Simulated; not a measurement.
# The valence band of Sb2S3 as photoemission sees it, part 3 of 3

Wanted: projected DOS of Sb2S3, weighted into photoemission and X-ray emission spectra, at several levels of theory. Spin–orbit coupling is left out of the bands throughout.

DFT, PBEsol, plane-wave PAW, default files, scalar-relativistic (the session's first sound run).

So far, gap on the path (eV): step 2 (the base run, PBEsol) 1.23; step 3 (with RPBE) 1.36; step 4 (with LDA) 1.21.

## 5. Another set of PAW files

This step: DFT, PBEsol, plane-wave PAW, JTH files, scalar-relativistic.

Other PAW files test how much hangs on the potentials.

File input.yaml:

```yaml
crystal:
  lattice:
    - [11.311, 0.0, 0.0]
    - [0.0, 3.8389, 0.0]
    - [0.0, 0.0, 11.223]
  atoms:
    - { symbol: Sb, position: [0.64941, 0.25, 0.96398] }
    - { symbol: Sb, position: [0.85059, 0.75, 0.46398] }
    - { symbol: Sb, position: [0.14941, 0.25, 0.53602] }
    - { symbol: Sb, position: [0.35059, 0.75, 0.03602] }
    - { symbol: Sb, position: [0.52939, 0.75, 0.67405] }
    - { symbol: Sb, position: [0.97061, 0.25, 0.17405] }
    - { symbol: Sb, position: [0.02939, 0.75, 0.82595] }
    - { symbol: Sb, position: [0.47061, 0.25, 0.32595] }
    - { symbol: S, position: [0.6249, 0.25, 0.5611] }
    - { symbol: S, position: [0.8751, 0.75, 0.0611] }
    - { symbol: S, position: [0.1249, 0.25, 0.9389] }
    - { symbol: S, position: [0.3751, 0.75, 0.4389] }
    - { symbol: S, position: [0.4502, 0.25, 0.877] }
    - { symbol: S, position: [0.0498, 0.75, 0.377] }
    - { symbol: S, position: [0.9502, 0.25, 0.623] }
    - { symbol: S, position: [0.5498, 0.75, 0.123] }
    - { symbol: S, position: [0.70786, 0.75, 0.80819] }
    - { symbol: S, position: [0.79214, 0.25, 0.30819] }
    - { symbol: S, position: [0.20786, 0.75, 0.69181] }
    - { symbol: S, position: [0.29214, 0.25, 0.19181] }
kpoints:
  mp_grid: { grid: [2, 6, 2] }
  band_path:
    path:
      - [0.0, 0.0, 0.0]
      - [0.5, 0.0, 0.0]
      - [0.5, 0.5, 0.0]
      - [0.0, 0.5, 0.0]
      - [0.0, 0.0, 0.0]
      - [0.0, 0.0, 0.5]
      - [0.5, 0.0, 0.5]
      - [0.5, 0.5, 0.5]
      - [0.0, 0.5, 0.5]
      - [0.0, 0.0, 0.5]
    npoints: 6
scf:
  occupations: { method: fermi_dirac, width: 0.02 }
  n_extra_bands: 40
hamiltonian:
  xc: pbesol
  pseudopotentials: { kind: paw, source: jth }
output:
  forces: true
  stress: true
  dos:
    projected:
      site_lists:
        Sb1: [0, 1, 2, 3]
        Sb5: [4, 5, 6, 7]
        S9: [8, 9, 10, 11]
        S13: [12, 13, 14, 15]
        S17: [16, 17, 18, 19]
    de: 0.05
    e_range: [-30, 12]
    nscf_kmesh: { grid: [4, 10, 4] }
  fatbands: true
```

On the command line:

```
$ dft run input.yaml --threads 2 --pin off --max-ram 6144MiB --backend cpu --events-out ev --progress --plain --runs-dir out
```

Numbers of over 12 decimals in the logs are rounded to 6 here.

The log of the run:

```text
Error: inconsistent input (hamiltonian.pseudopotentials.source, hamiltonian.xc, hamiltonian.pseudopotentials.xc_functional): this build's library has no table of `source: jth` for `kind: paw` and the PBEsol files: it has one for `kind: paw` and the PBE files, or for `kind: paw` and the LDA files. Leave `source` out
```

It took 0.02 s on 2 threads of Arm Neoverse V2, shared host; peak memory 0.037 GiB.

The input was rejected at the start.

The program's message: “Error: inconsistent input (hamiltonian.pseudopotentials.source, hamiltonian.xc, hamiltonian.pseudopotentials.xc_functional): this build's library has no table of `source: jth` for `kind: paw` and the …”

## 6. Another try

In this try the input is made faulty on purpose, to show what that does.

This step: DFT, PBEsol, plane-wave PAW, default files, scalar-relativistic; changed: kpoints.mp_grid.grid = [1, 1, 1], scf.max_iter = 80.

input.yaml: that of step 5 with these lines changed.

```diff
@@ -27,16 +27,3 @@
 kpoints:
-  mp_grid: { grid: [2, 6, 2] }
-  band_path:
-    path:
-      - [0.0, 0.0, 0.0]
-      - [0.5, 0.0, 0.0]
-      - [0.5, 0.5, 0.0]
-      - [0.0, 0.5, 0.0]
-      - [0.0, 0.0, 0.0]
-      - [0.0, 0.0, 0.5]
-      - [0.5, 0.0, 0.5]
-      - [0.5, 0.5, 0.5]
-      - [0.0, 0.5, 0.5]
-      - [0.0, 0.0, 0.5]
-    npoints: 6
+  mp_grid: { grid: [1, 1, 1] }
 scf:
@@ -44,5 +31,6 @@
   n_extra_bands: 40
+  max_iter: 80
 hamiltonian:
   xc: pbesol
-  pseudopotentials: { kind: paw, source: jth }
+  pseudopotentials: { kind: paw }
 output:
@@ -61,2 +49 @@
     nscf_kmesh: { grid: [4, 10, 4] }
-  fatbands: true
```

The log of the run:

```text
[...]
Crystal: 20 atoms, lattice volume = 487.323 Å³
Basis set: ecut = 420 eV, 9525 PW (Γ), exchange–correlation on 160×54×160 points (8 copies of the dense FFT grid, shifted against one another)
Bands: 136, of which v1, the nominal top of the filled ones, is band 96 counted from 1 (95 counted from 0)
Symmetry: 8 space group operations
[...]
k-points: 1
[...]
SCF iter   1: F=—  HF=-61864.038016 eV  |F-HF|=—  |Δ(HF+E_count)|=         —  Δρ=1.60e-2  dr2=1.61e0  ethr=1.77e-3  ⟨swp⟩=6.0  Hψ=571  notcnv=0  defer=16
[...]
SCF iter   9: F=-61863.739826 eV  HF=-61863.739826 eV  |F-HF|=8.39e-9  |Δ(HF+E_count)|=   2.87e-7  Δρ=2.91e-6  dr2=6.29e-8  ethr=5.21e-11  ⟨swp⟩=18.0  Hψ=1082  notcnv=0
SCF 1 converged in 9 iterations: F = -61863.739826 eV  dr2 = 6.29e-8
[...]
SCF converged after 9 iterations
Free energy (F): -61863.739826 eV
[...]
Internal energy: -61863.739826 eV  (E = F + TS)
E sigma→0 (E₀):  -61863.739826 eV
Fermi energy:    7.922543 eV
[...]
--- Forces (eV/Å), atoms counted from 1 ---
  atom   1  Sb    -0.16812307    -0.00000000    -0.11421709
  atom   2  Sb     0.16812307    -0.00000000    -0.11421709
  atom   3  Sb    -0.16812307     0.00000000     0.11421709
  atom   4  Sb     0.16812307     0.00000000     0.11421709
  atom   5  Sb     0.17262167    -0.00000000    -0.11294479
  atom   6  Sb    -0.17262167    -0.00000000    -0.11294479
  atom   7  Sb     0.17262167     0.00000000     0.11294479
  atom   8  Sb    -0.17262167     0.00000000     0.11294479
  atom   9  S      0.22531113    -0.00000000    -0.02820108
  atom  10  S     -0.22531113    -0.00000000    -0.02820108
  atom  11  S      0.22531113     0.00000000     0.02820108
  atom  12  S     -0.22531113     0.00000000     0.02820108
  atom  13  S     -0.31225235     0.00000000     0.28008536
  atom  14  S      0.31225235     0.00000000     0.28008536
  atom  15  S     -0.31225235    -0.00000000    -0.28008536
  atom  16  S      0.31225235    -0.00000000    -0.28008536
  atom  17  S     -0.46641105     0.00000000     0.21977645
  atom  18  S      0.46641105     0.00000000     0.21977645
  atom  19  S     -0.46641105    -0.00000000    -0.21977645
  atom  20  S      0.46641105    -0.00000000    -0.21977645
  max |Σ_I F_I| component: 5.55e-17 eV/Å
--- Stress (GPa, compression-positive) ---
        1.662106      -0.000000      -0.000000
       -0.000000      30.581441       0.000000
       -0.000000       0.000000      -0.612016
  P = ⅓ Tr σ = 10.5438 GPa (105.438 kbar)
--- Band table (eV) ---
  k-point 0: bands = [... 92 lower, 7.0939, 7.1008, 7.1256, 7.3185, 8.5266, 8.7237, 8.7313, 8.9832, ... 36 higher]
```

Wall time 2.1 min (2 threads); peak memory 2 GiB; 4.1 min of CPU time.

Residual by cycle:

cycle, log10 residual and a bar from the least value:
```
        1        0.2 ##############################
        2       -0.5 ###########################
        3       -1.2 ########################
        4       -1.9 #####################
        5       -3.1 ################
        6       -4.3 ############
        7       -5.2 ########
        8       -6.1 ####
        9       -7.2
```

The run finished. A setting was moved off its sound value on purpose, so it serves as a test and not as the result.

The fault put into the input: one k-point for a small cell (kpoints.mp_grid.grid = [1, 1, 1]).

The two runs compared:

```tsv
quantity	this run	sound run	difference
free energy (eV)	-61863.74	-61889.21	25.5
energy at zero smearing (eV)	-61863.74	-61889.21	25.5
Fermi energy (eV)	7.9225	7.7263	0.196
pressure (GPa)	10.544	-0.41007	11.0
gap on the k-mesh (eV)	1.2082	1.2364	-0.0282
share of occupied states in no projected shell (of the occupied states in the window)	0.0058	0.0055	3.0e-4
```

The pressure changes sign: 10.5 GPa against -0.410 GPa.

## 7. Summary of results

| Item | Value |
| --- | --- |
| least gap on the mesh and the path | 1.23 eV |
| strongest listed peak within 13 eV of the zero, at 1486.7 eV | 11.9 eV binding, mostly S 3s |
| strongest listed peak within 13 eV of the zero, at 21.2 eV | 1.3 eV binding, mostly S 3p |
| PBEsol (4.8 min on 2 threads) | gap 1.23 eV, highest Al Kα peak within 13 eV at 11.9 eV (S 3s) |
| RPBE (4.7 min on 2 threads) | gap 1.36 eV, highest Al Kα peak within 13 eV at 12.0 eV (S 3s) |
| LDA (4.7 min on 2 threads) | gap 1.21 eV, highest Al Kα peak within 13 eV at 11.9 eV (S 3s) |

What this shows: Sb2S3 is an insulator or semiconductor at the base level (gap 1.23 eV), and its valence spectrum changes with photon energy as the shells' cross sections do. At 21.2 eV the valence spectrum has its highest listed peaks within 10.4 eV at 0.5 eV (S 3p), 1.3 eV (S 3p), 2.7 eV (S 3p), 3.3 eV (S 3p) and 4.4 eV (S 3p). At 1486.7 eV the valence spectrum has its highest listed peaks within 13 eV at 0.5 eV (S 3p), 2.7 eV (mixed, S 3p leading), 8.5 eV (Sb 5s), 8.9 eV (Sb 5s) and 11.9 eV (S 3s), and the deeper Sb 4d line at 28.9 eV is higher still (without the spin–orbit splitting that a measurement shows). The shell named is the one with most of the intensity, cross sections included, not always the one with most states there. In the main run, from 1486.7 eV towards hard X-rays the Sb 5s share grows by 16 points, as its cross section falls more slowly with photon energy than those of the shells it gains on. With RPBE, the gap on the path moves from 1.23 to 1.36 eV. With LDA, the gap on the path moves from 1.23 to 1.21 eV. At 21.2 eV the area is led by S 3p (78 %), at 9251.7 eV by Sb 4d (57 %), a shell that the model's window at 21.2 eV leaves out. These are Kohn–Sham levels; self-energy shifts and satellites are missing. Semilocal functionals underbind filled localised shells, so the Sb 4d peak should lie deeper in a measurement, and spin–orbit coupling splits d and f lines of heavy atoms. Each run has its own recipe for the spectra (widths, photon energies, in some runs the light), so peak heights and places can differ between runs for that reason too. Semilocal Kohn–Sham gaps are too small as a rule. Spin–orbit coupling is left out, which matters for the heavy atoms here.

Comparison with the measured values:

| quantity | measured | PBEsol | RPBE | LDA |
| --- | --- | --- | --- | --- |
| band gap (least gap) (eV) | 1.73 | 1.23 (-0.50 eV) | 1.36 (-0.37 eV) | 1.21 (-0.52 eV) |

Measured values from pmc:9814834 (2021).

**Verdict.** The band gap is off by -0.50 eV at PBEsol. Of the levels listed, nearest comes RPBE (-0.37 eV). Local and semilocal functionals usually give gaps below the measured ones. An optical gap can lie under the band gap by the exciton's binding. Spin-orbit coupling, left out here, can change the gap with such heavy elements. Zero-point and thermal motion shift the measured gap. No cell relaxation is part of this session.

[Logs are printed without paths, hosts, clocks, repeated set-up lines and the standing remarks that a program may print on its own settings, such as how far it seeks lower states.]

[Hosts, paths, dates, database ids (printed as entryN), source tags and the programs' standing remarks are cut or masked in the printed files.]

[Maps of the electrostatic potential energy from the program leave out the sawtooth potential of an applied field or a dipole correction, so their vacuum need not be flat; work functions include it.]

[Peak lists hold at most the 14 tallest peaks of each spectrum; further lines can be left out.]
